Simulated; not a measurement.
# AlRu (Pm-3m): optical mode 1 T1u, singlet against strain, fitted and tested on a withheld row

System: AlRu (Pm-3m), 1 Al and 1 Ru in the cell. From the study “AlRu (Pm-3m) under biaxial strain in the (001) plane”.

Method: DFT LDA, scalar-relativistic, plane waves, PAW; PAW set soft_1. Settings shared by all rows: cutoff 420 eV. These are harmonic frequencies at zero temperature: anharmonic shifts, linewidths and thermal expansion are left out. The runs are without spin polarisation, although the cell has an odd electron count. The PAW files were made for PBE; the program adapts parts of them to the functional of the run, but their partial waves stay those of PBE, an approximation that was not tested in this session. Only the zone centre was solved, so an instability at another wavevector cannot show here.

Optical modes are counted from below at rest and tracked from member to member by their patterns, and modes that stay within 0.3 cm⁻¹ of each other stand once; labels, where given, are those at rest; the edges not held and the atoms are relaxed in each cell; all runs use 16×16×16 k points and Methfessel-Paxton smearing of 0.2 eV.

The table, with one value held back:

| strain (%) | optical mode 1 T1u, singlet (cm⁻¹) |
| --- | --- |
| -4 | 362.32 |
| -3 | ? |
| -2 | 344.52 |
| -1 | 335.06 |
| 0 | 325.35 |
| 1 | 315.45 |
| 2 | 305.47 |
| 3 | 295.53 |
| 4 | 285.72 |

Q: Fit the rows given and predict the optical mode 1 T1u, singlet at strain = -3 %.

**Law.** A mode that keeps its pattern shifts smoothly with strain, linearly at first; a cubic holds the slope and its change. In symbols, ω = c0 + c1 x + c2 x² + c3 x³, x in %, with optical mode 1 T1u, singlet in cm⁻¹.

**Fit.** Least squares on 8 rows gives c0 = 325.335, c1 = -9.8254, c2 = -0.082501 and c3 = 0.015622.

| strain (%) | computed | fit | computed − fit |
| --- | --- | --- | --- |
| -4 | 362.32 | 362.317 | 0.003 |
| -2 | 344.52 | 344.531 | -0.011 |
| -1 | 335.06 | 335.062 | -0.002 |
| 0 | 325.35 | 325.335 | 0.015 |
| 1 | 315.45 | 315.443 | 0.007 |
| 2 | 305.47 | 305.479 | -0.009 |
| 3 | 295.53 | 295.538 | -0.008 |
| 4 | 285.72 | 285.713 | 0.007 |

At zero strain the mode shifts by -9.83 cm⁻¹, or -3.02 %, for each percent of strain.

**Prediction.** At strain = -3 % the law predicts 353.647 cm⁻¹. The computed value is 353.63 cm⁻¹, 0.017 below the prediction (under 0.1 % of it). The row lies between fitted rows, so this is an interpolation. The miss is 1.9 times the rms residual of the fit, 0.009.

Measured cost of this study's runs, whether or not they are used above (LDA, AlRu, 2 atoms, cutoff 420 eV), all on 4 threads of Arm Neoverse V2, shared host:

| run | k-mesh | runs | wall time |
| --- | --- | --- | --- |
| cell relaxation | 6×6×6 | 1 | 0.85 s |
| cell relaxation | 14×14×14 | 1 | 1.9 s |
| cell relaxation | 16×16×16 | 9 | 2.1 to 11 s each |
| DFPT phonons | 16×16×16 | 9 | 6.9 to 22 s each |

[Hosts, paths, dates, database ids (printed as entryN), source tags and the programs' standing remarks are cut or masked in the printed files.]
